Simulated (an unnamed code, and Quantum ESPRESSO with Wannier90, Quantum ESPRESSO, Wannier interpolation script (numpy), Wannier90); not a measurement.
**W in the unnamed code and in Quantum ESPRESSO with Wannier90**

The same cell of W goes through two programs. Which numbers are robust?

Program: unnamed code, and Quantum ESPRESSO with Wannier90. Level of theory: PBE, plane waves, spinors with spin–orbit coupling; Wannier interpolation. Results are calculated unless marked as measured.

**1. The structure**

It takes space group Im-3m (No. 229, cubic). The conventional cell has a = 3.165 Å, b = 3.165 Å, c = 3.165 Å, α = 90.00°, β = 90.00°, γ = 90.00°. Nearest to W lie 8 W at 2.74 Å.

The cell is taken from the Crystallography Open Database. 

**2. Self-consistent run, the unnamed code**

Without spin–orbit coupling the spin Hall conductivity of a non-magnetic crystal vanishes, so the run uses two-component states. It also sets the energy scale for the windows of the Wannier step. A path through the zone is solved too, as a test for the model.

File input.yaml:

```yaml
crystal:
  lattice:
    - [-1.582345, 1.582345, 1.582345]
    - [1.582345, -1.582345, 1.582345]
    - [1.582345, 1.582345, -1.582345]
  atoms:
    - { symbol: W, position: [0.0, 0.0, 0.0] }
kpoints:
  mp_grid: { grid: [9, 9, 9] }
  band_path:
    path:
      - [0.0, 0.0, 0.0]
      - [0.5, -0.5, 0.5]
      - [0.0, 0.0, 0.5]
      - [0.0, 0.0, 0.0]
      - [0.25, 0.25, 0.25]
      - [0.5, -0.5, 0.5]
    npoints: 15
scf:
  occupations: { method: fermi_dirac, width: 0.05 }
  n_extra_bands: 14
  max_iter: 120
hamiltonian:
  xc: pbe
  pseudopotentials: { kind: nc_fr }
magnetization:
  noncollinear: true
  spin_orbit: true
basis:
  ecutwfc: 810.0
output:
  write_bands: true
  eigenvalues: true
checkpoint:
  write: ck
```

Run with:

```console
$ dft run input.yaml --threads 4 --pin off --max-ram 8192MiB --backend cpu --events-out ev --progress --plain --runs-dir out
```

Numbers of over 12 decimals in the logs are rounded to 6 here.

The log of the run:

```text
Warning: basis.ecutwfc = 810 eV is below the records' recommended 1006.821291 eV, and the density's cutoff is lower with it unless basis.ecutrho_ratio is high enough to keep the records' density cutoff: compare with a run at a higher cutoff
scf.n_extra_bands = 14 over 14 filled bands (N_el = 14.0): the run solves 28 bands
Engine: dft, aarch64-unknown-linux-gnu
Pseudopotentials: kind: nc_fr
[...]
k-point 0: bands = [... 10 lower, 21.1436, 21.1436, 21.1436, 21.1436, 21.6538, 21.6538, 24.8912, 24.8912, ... 10 higher]
  k-point 1: bands = [... 10 lower, 20.9061, 20.9061, 21.1667, 21.1667, 21.9890, 21.9890, 24.4191, 24.4191, ... 10 higher]
  k-point 2: bands = [... 10 lower, 20.1933, 20.1933, 20.7357, 20.7357, 23.5589, 23.5589, 24.1550, 24.1550, ... 10 higher]
  k-point 34: bands = [... 10 lower, 16.9561, 16.9561, 26.1366, 26.1366, 26.7867, 26.7867, 27.5952, 27.5952, ... 10 higher]
[key lines of the parts left out:]
SCF converged after 6 iterations
Magnetization: |M| = 0.0000 μB,  M = (+0.0000, +0.0000, +0.0000) μB
Free energy (F): -2068.104388 eV
Fermi energy:    22.662524 eV
```

Wall time 6.8 s (4 threads of Arm Neoverse N1, shared host); peak memory 0.37 GiB.

Numbers from this step:

```
Fermi energy : 22.66 eV
```

The run, held to time reversal, converged; its Fermi energy lies at 22.66 eV on this program's zero.

The cutoff lies under the one recommended for these potentials, to save time; total energies need not be converged at it.

**3. Overlaps and projections**

Hall sums need up to millions of k-points, far too many to solve directly. Wannier functions carry the Hamiltonian from a coarse mesh to any point. States in the frozen window are kept exactly on the mesh, and the wide outer window gives the s and p orbitals states to project on.

Trial orbitals: W 6s, W 6p and W 5d (18 spinor functions). The windows are counted from the Fermi energy of the run before: outer to 39.4 eV above it, frozen to 3.0 eV.

input.yaml, the sections that differ from step 2:

```yaml
kpoints:
  mp_grid: { grid: [9, 9, 9] }
checkpoint:
  read: ck
  post_process_only: true
output:
  wannier:
    kmesh: [6, 6, 6]
    projections:
      - { species: W, l: s, shell: 6 }
      - { species: W, l: p, shell: 6 }
      - { species: W, l: d, shell: 5 }
    seedname: w
    disentanglement: { window: [12.78, 62.09], frozen_window: [12.78, 25.66] }
# crystal, scf, hamiltonian, magnetization, basis: as in step 2
```

The log of the run:

```text
[...]
W: the file doesn't list 6p, so it is added from the neutral free atom
[...]
Crystal: 1 atoms, lattice volume = 15.848 Å³
Basis set: ecut = 810 eV, 791 PW (Γ)
Bands: 28, of which v1, the nominal top of the filled ones, is band 14 counted from 1 (13 counted from 0)
Symmetry: 48 space group operations + 48 with time reversal
[...]
k-points: 35 of 729
[...]
--- Band table (eV; the first three rows and the last of 35) ---
  k-point 0: bands = [... 10 lower, 21.1436, 21.1436, 21.1436, 21.1436, 21.6538, 21.6538, 24.8912, 24.8912, ... 10 higher]
  k-point 1: bands = [... 10 lower, 20.9061, 20.9061, 21.1667, 21.1667, 21.9890, 21.9890, 24.4191, 24.4191, ... 10 higher]
  k-point 2: bands = [... 10 lower, 20.1933, 20.1933, 20.7357, 20.7357, 23.5589, 23.5589, 24.1550, 24.1550, ... 10 higher]
  k-point 34: bands = [... 10 lower, 16.9561, 16.9561, 26.1366, 26.1366, 26.7867, 26.7867, 27.5952, 27.5952, ... 10 higher]
[key lines of the parts left out:]
Magnetization: |M| = 0.0000 μB,  M = (+0.0000, +0.0000, +0.0000) μB
Free energy (F): -2068.104388 eV
Fermi energy:    22.662524 eV
```

Elapsed: 24 s, on 4 threads; peak memory 0.8 GiB.

The run warns that some states missed the solver's threshold; the test on the path below shows whether that reached the model.

The run wrote the overlaps, projections and energies for the next step.

**4. Interpolation on dense meshes**

The spin Berry curvature peaks sharply where spin–orbit coupling splits states near the Fermi energy, so the sum is repeated on finer meshes, and a temperature smooths the occupation step.

A script picks the subspace from the projections, lowers the spread by a short descent, and takes spin and orbital operators from the orthonormalised projections. Pairs of states closer than 0.02 eV are damped in the spin and orbital sums (the key broadening serves the optics alone). Meshes are rounded to multiples of the Wannier mesh, and the results are averaged over the point group, which imposes its zeros and equalities. The tops of the windows are set anew from the energies on the Wannier mesh. The key l_leaves_out drops the listed p shells from the orbital operator. 

File berry.in:

```
seed = w
model = projections
fermi_energy = 22.66252
temperature = 300
threads = 4
electrons = 6
meshes = 42 42 42  96 96 96  138 138 138
reduce_mesh = true
outer_window = 12.78 60.04
frozen_window = 12.78 25.66
subspace_iterations = 15
spread_steps = 150
start = atomic
l_leaves_out = 2  # p shells of the metals
broadening = 0.2
bands_file = bands.tsv
path = 0 0 0  0.5 -0.5 0.5  0 -0 0.5  0 0 0  0.25 0.25 0.25  0.5 -0.5 0.5
check_window = 1.5
```

Run with:

```console
$ python berry.py berry.in
```

The log of the run:

```text
Wannier interpolation of Berry-phase quantities

 bands 44, functions 18, k-points 216 (6 6 6), neighbours 12
 states in the outer window: 28 to 34; frozen: 4 to 12
 subspace: Omega_I = 17.5124 A^2 after 15 iterations; least singular value of the projections 3.27e-02; spread descent 45 steps; share on the trial orbitals 0.9868
 total spread 28.5705 A^2
   n      centre (A)                     spread (A^2)
   1   -0.0004   -0.0003   -0.0001     1.8605
   2    0.0007   -0.0002   -0.0001     1.8605
   3    0.0000    0.0000    0.0003     2.3583
   4    0.0000    0.0000    0.0002     2.3583
   5    0.0004    0.0000    0.0000     2.3584
   6   -0.0009    0.0000    0.0000     2.3584
[...]
sums are averaged over 96 operations of the point group (48 with time reversal)
 Fermi level of the model for 6 electrons at 300 K: 22.5849 eV (-78 meV from the typed one)

 bands on the path within 1.5 eV of the Fermi level: miss against the run's own, r.m.s. 11.9 meV, largest 47 meV (308 levels)
 model ready after 19 s

 anomalous Hall conductivity at the Fermi level (S/cm)
   mesh            T = 0: yz          zx          xy    |  T: yz          zx          xy       seconds   points summed
   42   42   42          0.0         0.0         0.0  |         0.0         0.0         0.0      21.0     74088
   96   96   96          0.0         0.0         0.0  |         0.0         0.0         0.0       9.1     31320
  138  138  138          0.0         0.0         0.0  |         0.0         0.0         0.0      22.2     78624
 mesh 42 42 42: spin Hall z:xy x:yz y:zx    -810.2    -810.2    -810.2; orbital    4519.6    4519.6    4519.6; Nernst   0.000   0.000   0.000
 mesh 96 96 96: spin Hall z:xy x:yz y:zx    -811.7    -811.7    -811.7; orbital    4517.9    4517.9    4517.9; Nernst   0.000   0.000   0.000
 mesh 138 138 138: spin Hall z:xy x:yz y:zx    -811.1    -811.1    -811.1; orbital    4518.5    4518.5    4518.5; Nernst   0.000   0.000   0.000
 largest part removed by the averaging on the shifted mesh 42 42 42 (noise of model and mesh): ahc 0, shc 2, ohc 17

 at the Fermi level, T = 300 K: states below 6.000, density of states 0.369 /eV a cell
[...]
plasma energies xx yy zz (eV):    6.860    6.860    6.860
[...]
spin Hall conductivity ((hbar/e) S/cm); rows current, columns field
   x         0.0        0.0        0.0
             0.0        0.0     -811.1
             0.0      811.1        0.0
   y         0.0        0.0      811.1
             0.0        0.0        0.0
          -811.1        0.0        0.0
   z         0.0     -811.1        0.0
           811.1        0.0        0.0
             0.0        0.0        0.0
 orbital (atom-centred) Hall conductivity ((hbar/e) S/cm); rows current, columns field
   x         0.0        0.0        0.0
             0.0        0.0     4518.5
             0.0    -4518.5        0.0
   y         0.0        0.0    -4518.5
             0.0        0.0        0.0
          4518.5        0.0        0.0
   z         0.0     4518.5        0.0
         -4518.5        0.0        0.0
             0.0        0.0        0.0
[...]
done after 71 s
```

Elapsed: 72 s, on 4 threads; peak memory 0.42 GiB.

Counting electrons on the dense mesh moves the Fermi energy by -78 meV from the typed one; the mesh and smearing of the self-consistent run and the miss of the model all enter. All sums of the script use the moved value.

The model follows the run's bands within 1.5 eV of the Fermi energy to 12 meV r.m.s. and 47 meV at worst, inside the 50 and 400 meV that were set as limits.

On the meshes from coarse to fine the spin Hall component z:xy at 300 K reads -810, -812 and -811 (hbar/e) S/cm. The last step changes it by under 1 %, so at the Fermi energy the sum has settled for this model.

T = 300 K, mesh [138, 138, 138]. Spin Hall conductivity, z:xy = x:yz = y:zx against shift of the Fermi energy, zero at the neutral filling:

| shift of the Fermi energy (eV) | spin Hall conductivity, z:xy = x:yz = y:zx ((hbar/e) S/cm) |
| --- | --- |
| -1.50 | -568 |
| -1.40 | -708 |
| -1.30 | -811 |
| -1.20 | -898 |
| -1.10 | -967 |
| -1.00 | -1027 |
| -0.90 | -1074 |
| -0.80 | -1085 |
| -0.65 | -1040 |
| -0.55 | -1006 |
| -0.45 | -973 |
| -0.35 | -938 |
| -0.25 | -902 |
| -0.15 | -866 |
| -0.05 | -829 |
| 0.00 | -811 |
| 0.05 | -794 |
| 0.15 | -759 |
| 0.25 | -713 |
| 0.35 | -652 |
| 0.45 | -593 |
| 0.55 | -542 |
| 0.65 | -498 |
| 0.80 | -443 |
| 0.90 | -413 |
| 1.00 | -388 |
| 1.10 | -365 |
| 1.20 | -346 |
| 1.30 | -327 |
| 1.40 | -310 |
| 1.50 | -288 |

**5. The state with spin–orbit coupling, Quantum ESPRESSO**

The second program starts from the same cell.

File scf.in:

```
&control
  calculation = 'scf', prefix = 'w', outdir = './tmp', pseudo_dir = './pseudo'
/
&system
  ibrav = 0, nat = 1, ntyp = 1
  ecutwfc = 63
  occupations = 'smearing', smearing = 'fd', degauss = 0.003675
  nbnd = 29
  noncolin = .true., lspinorb = .true.
/
&electrons
  conv_thr = 1e-09, mixing_beta = 0.4, mixing_mode = 'plain', electron_maxstep = 100
/
CELL_PARAMETERS angstrom
 -1.58234500 1.58234500 1.58234500
 1.58234500 -1.58234500 1.58234500
 1.58234500 1.58234500 -1.58234500
ATOMIC_SPECIES
 W 1.0 W.upf
ATOMIC_POSITIONS crystal
 W 0.00000000 0.00000000 0.00000000
K_POINTS automatic
 9 9 9 0 0 0
```

Run with:

```console
$ OMP_NUM_THREADS=1 mpirun -n 4 pw.x -nk 4 -in scf.in > scf.out
```

The log of the run:

```text
[excerpt: banner, timings and solver notes left out]
Program PWSCF v.7.5 starts
     bravais-lattice index     =            0
     lattice parameter (alat)  =       5.1792  a.u.
     unit-cell volume          =     106.9449 (a.u.)^3
     number of atoms/cell      =            1
     number of atomic types    =            1
     number of electrons       =        14.00
     number of Kohn-Sham states=           29
[...]
Called by electrons:
     Called by c_bands:
     Called by *egterg:
     Called by h_psi:
     General routines
     Parallel routines
=------------------------------------------------------------------------------=
   JOB DONE.
=------------------------------------------------------------------------------=
=------------------------------------------------------------------------------=
   JOB DONE.
=------------------------------------------------------------------------------=
[key lines of the parts left out:]
!    total energy              =    -152.00260004 Ry
the Fermi energy is    22.6628 ev
convergence has been achieved in   9 iterations
```

This step gave:

- Fermi energy: 22.66 eV

The run, held to time reversal, converged; its Fermi energy lies at 22.66 eV on this program's zero.

**6. States on the Wannier mesh**

This interface needs every point of a uniform mesh, without symmetry, and many empty states for the outer window.

File nscf.in:

```
&control
  calculation = 'nscf', prefix = 'w', outdir = './tmp', pseudo_dir = './pseudo', verbosity = 'low'
/
&system
  ibrav = 0, nat = 1, ntyp = 1
  ecutwfc = 63
  occupations = 'smearing', smearing = 'fd', degauss = 0.003675
  nbnd = 46
  noncolin = .true., lspinorb = .true.
  nosym = .true., noinv = .true.
/
&electrons
  conv_thr = 1e-09, mixing_beta = 0.4, mixing_mode = 'plain', electron_maxstep = 100, diago_full_acc = .true.
/
CELL_PARAMETERS angstrom
 -1.58234500 1.58234500 1.58234500
 1.58234500 -1.58234500 1.58234500
 1.58234500 1.58234500 -1.58234500
ATOMIC_SPECIES
 W 1.0 W.upf
ATOMIC_POSITIONS crystal
 W 0.00000000 0.00000000 0.00000000
K_POINTS crystal
216
 0.0000000000 0.0000000000 0.0000000000 0.00462963
 0.0000000000 0.0000000000 0.1666666667 0.00462963
 0.0000000000 0.0000000000 0.3333333333 0.00462963
 ... (the rest of the uniform mesh)
```

Run with:

```console
$ OMP_NUM_THREADS=1 mpirun -n 4 pw.x -nk 4 -in nscf.in > nscf.out
```

The log of the run:

```text
[excerpt: banner, timings and solver notes left out]
[banner, memory and clock lines left out]
     bravais-lattice index     =            0
     lattice parameter (alat)  =       5.1792  a.u.
     unit-cell volume          =     106.9449 (a.u.)^3
     number of atoms/cell      =            1
     number of atomic types    =            1
     number of electrons       =        14.00
     number of Kohn-Sham states=           46
     kinetic-energy cutoff     =      63.0000  Ry
     charge density cutoff     =     252.0000  Ry
[...]
Dense  grid:     7155 G-vectors     FFT dimensions: (  27,  27,  27)
     The potential is recalculated from file :
     ./tmp/w.save/charge-density
     Starting wfcs are   20 randomized atomic wfcs +   26 random wfcs
     Band Structure Calculation
     End of band structure calculation
     Number of k-points >= 100: set verbosity='high' to print the bands.
     the Fermi energy is    22.7843 ev
     (compare with:    22.6628 eV, computed in scf)
     XML data file, pseudopotentials, collected wavefunctions
```

**7. Overlaps, projections and spin matrices**

Overlaps between neighbouring points give spreads and the position operator; the spin matrices serve the spin current.

File pw2wan.in:

```
&inputpp
  outdir = './tmp', prefix = 'w', seedname = 'w'
  write_mmn = .true., write_amn = .true., write_spn = .true., spn_formatted = .true.
/
```

Run with:

```console
$ OMP_NUM_THREADS=1 mpirun -n 4 pw2wannier90.x -in pw2wan.in > pw2wannier90.out
```

The log of the run:

```text
[excerpt: banner, timings and solver notes left out]
[banner, memory and clock lines left out]
     Reading nscf_save data
     ./tmp/w.save/
     IMPORTANT: XC functional enforced from input :
     Exchange-correlation= PBE
                           (   1   4   3   4   0   0   0)
     Any further DFT definition will be discarded
     Please, verify this is what you really want
     Reading collected, re-writing distributed wavefunctions
      Spin CASE ( non-collinear )
  Wannier mode is: standalone
  -----------------
  *** Reading nnkp
  -----------------
[...]
0.000000    0.000000    0.000000  1  1  1    1.000000
[... cut ...]
  *** Compute  A projections
  Number of local k points =      216
  AMN calculated
  ---------------
  *** Compute  M
  ---------------
  Number of local k points =      216
  MMN calculated
  ------------------
  *** Compute  Spin
  ------------------
  Number of local k points =      216
  SPIN calculated
  *** Orbital terms are not computed
  *** SHC terms are not computed
  ----------------
  *** Write bands
  ----------------
  *** Plot info is not printed
  *** Parity info is not printed
  ------------
  *** Stop pp
  ------------
     Internal routines:
     Internal routines:
```

**8. Wannier90**

The subspace is chosen for smoothness across the zone with the frozen states kept; with no localisation steps the functions are the projections of the trial orbitals on that subspace.

File w.win:

```
num_wann = 18
num_bands = 38
exclude_bands = 1-8
dis_win_max = 64.8
dis_froz_max = 25.66
dis_num_iter = 40
dis_conv_tol = 1e-7
dis_mix_ratio = 0.8
num_iter = 0
conv_tol = 1e-6
conv_window = 4
num_print_cycles = 50
guiding_centres = true
spinors = true
spn_formatted = true
write_u_matrices = true
begin projections
f=0.000000,0.000000,0.000000:s;p;d
end projections
begin unit_cell_cart
ang
 -1.58234500 1.58234500 1.58234500
 1.58234500 -1.58234500 1.58234500
 1.58234500 1.58234500 -1.58234500
end unit_cell_cart
begin atoms_frac
W 0.00000000 0.00000000 0.00000000
end atoms_frac
mp_grid = 6 6 6
begin kpoints
 0.0000000000 0.0000000000 0.0000000000
 0.0000000000 0.0000000000 0.1666666667
 0.0000000000 0.0000000000 0.3333333333
 ... (the rest of the uniform mesh)
end kpoints
```

Run with:

```console
$ OMP_NUM_THREADS=1 mpirun -n 4 wannier90.x w > wannier90.out
```

The log of the run:

```text
[excerpt: banners, tables of k-points and intermediate centres left out]
                                    SYSTEM
                                    ------
                              Lattice Vectors (Ang)
                    a_1    -1.582345   1.582345   1.582345
                    a_2     1.582345  -1.582345   1.582345
                    a_3     1.582345   1.582345  -1.582345
                   Unit Cell Volume:      15.84760  (Ang^3)
                        Reciprocal-Space Vectors (Ang^-1)
                    b_1     0.000000   1.985403   1.985403
[...]
 All done: wannier90 exiting
```

Wannier90's subspace iteration was stopped at its cap, which is common practice; the check of the interpolation is the first test of the model.

Numbers from this step:

```
gauge-invariant spread : 16.69 Å²
diagonal spread        : 0.002886 Å²
off-diagonal spread    : 11.84 Å²
total spread           : 28.54 Å²
```

Interpolated by postw90 (geninterp) along a path through the zone, the model misses the run's bands near the Fermi energy by 16 meV r.m.s. (61 meV at most).

[end of part 1 of 2]

[Logs and program files are shortened in this print: banners, set-up blocks, solver, clock and traceback lines can be left out without a mark of their own.]

[Logs are printed without paths, hosts, clocks, repeated set-up lines and the standing remarks that a program may print on its own settings, such as how far it seeks lower states.]

[Hosts, paths, dates, database ids (printed as entryN), source tags and the programs' standing remarks are cut or masked in the printed files.]

[Where a cell is said to come from a database of computed structures, the database is the Materials Project.]

[Lattice constants of own cells that a recipe calls measured were typed without a cited source.]
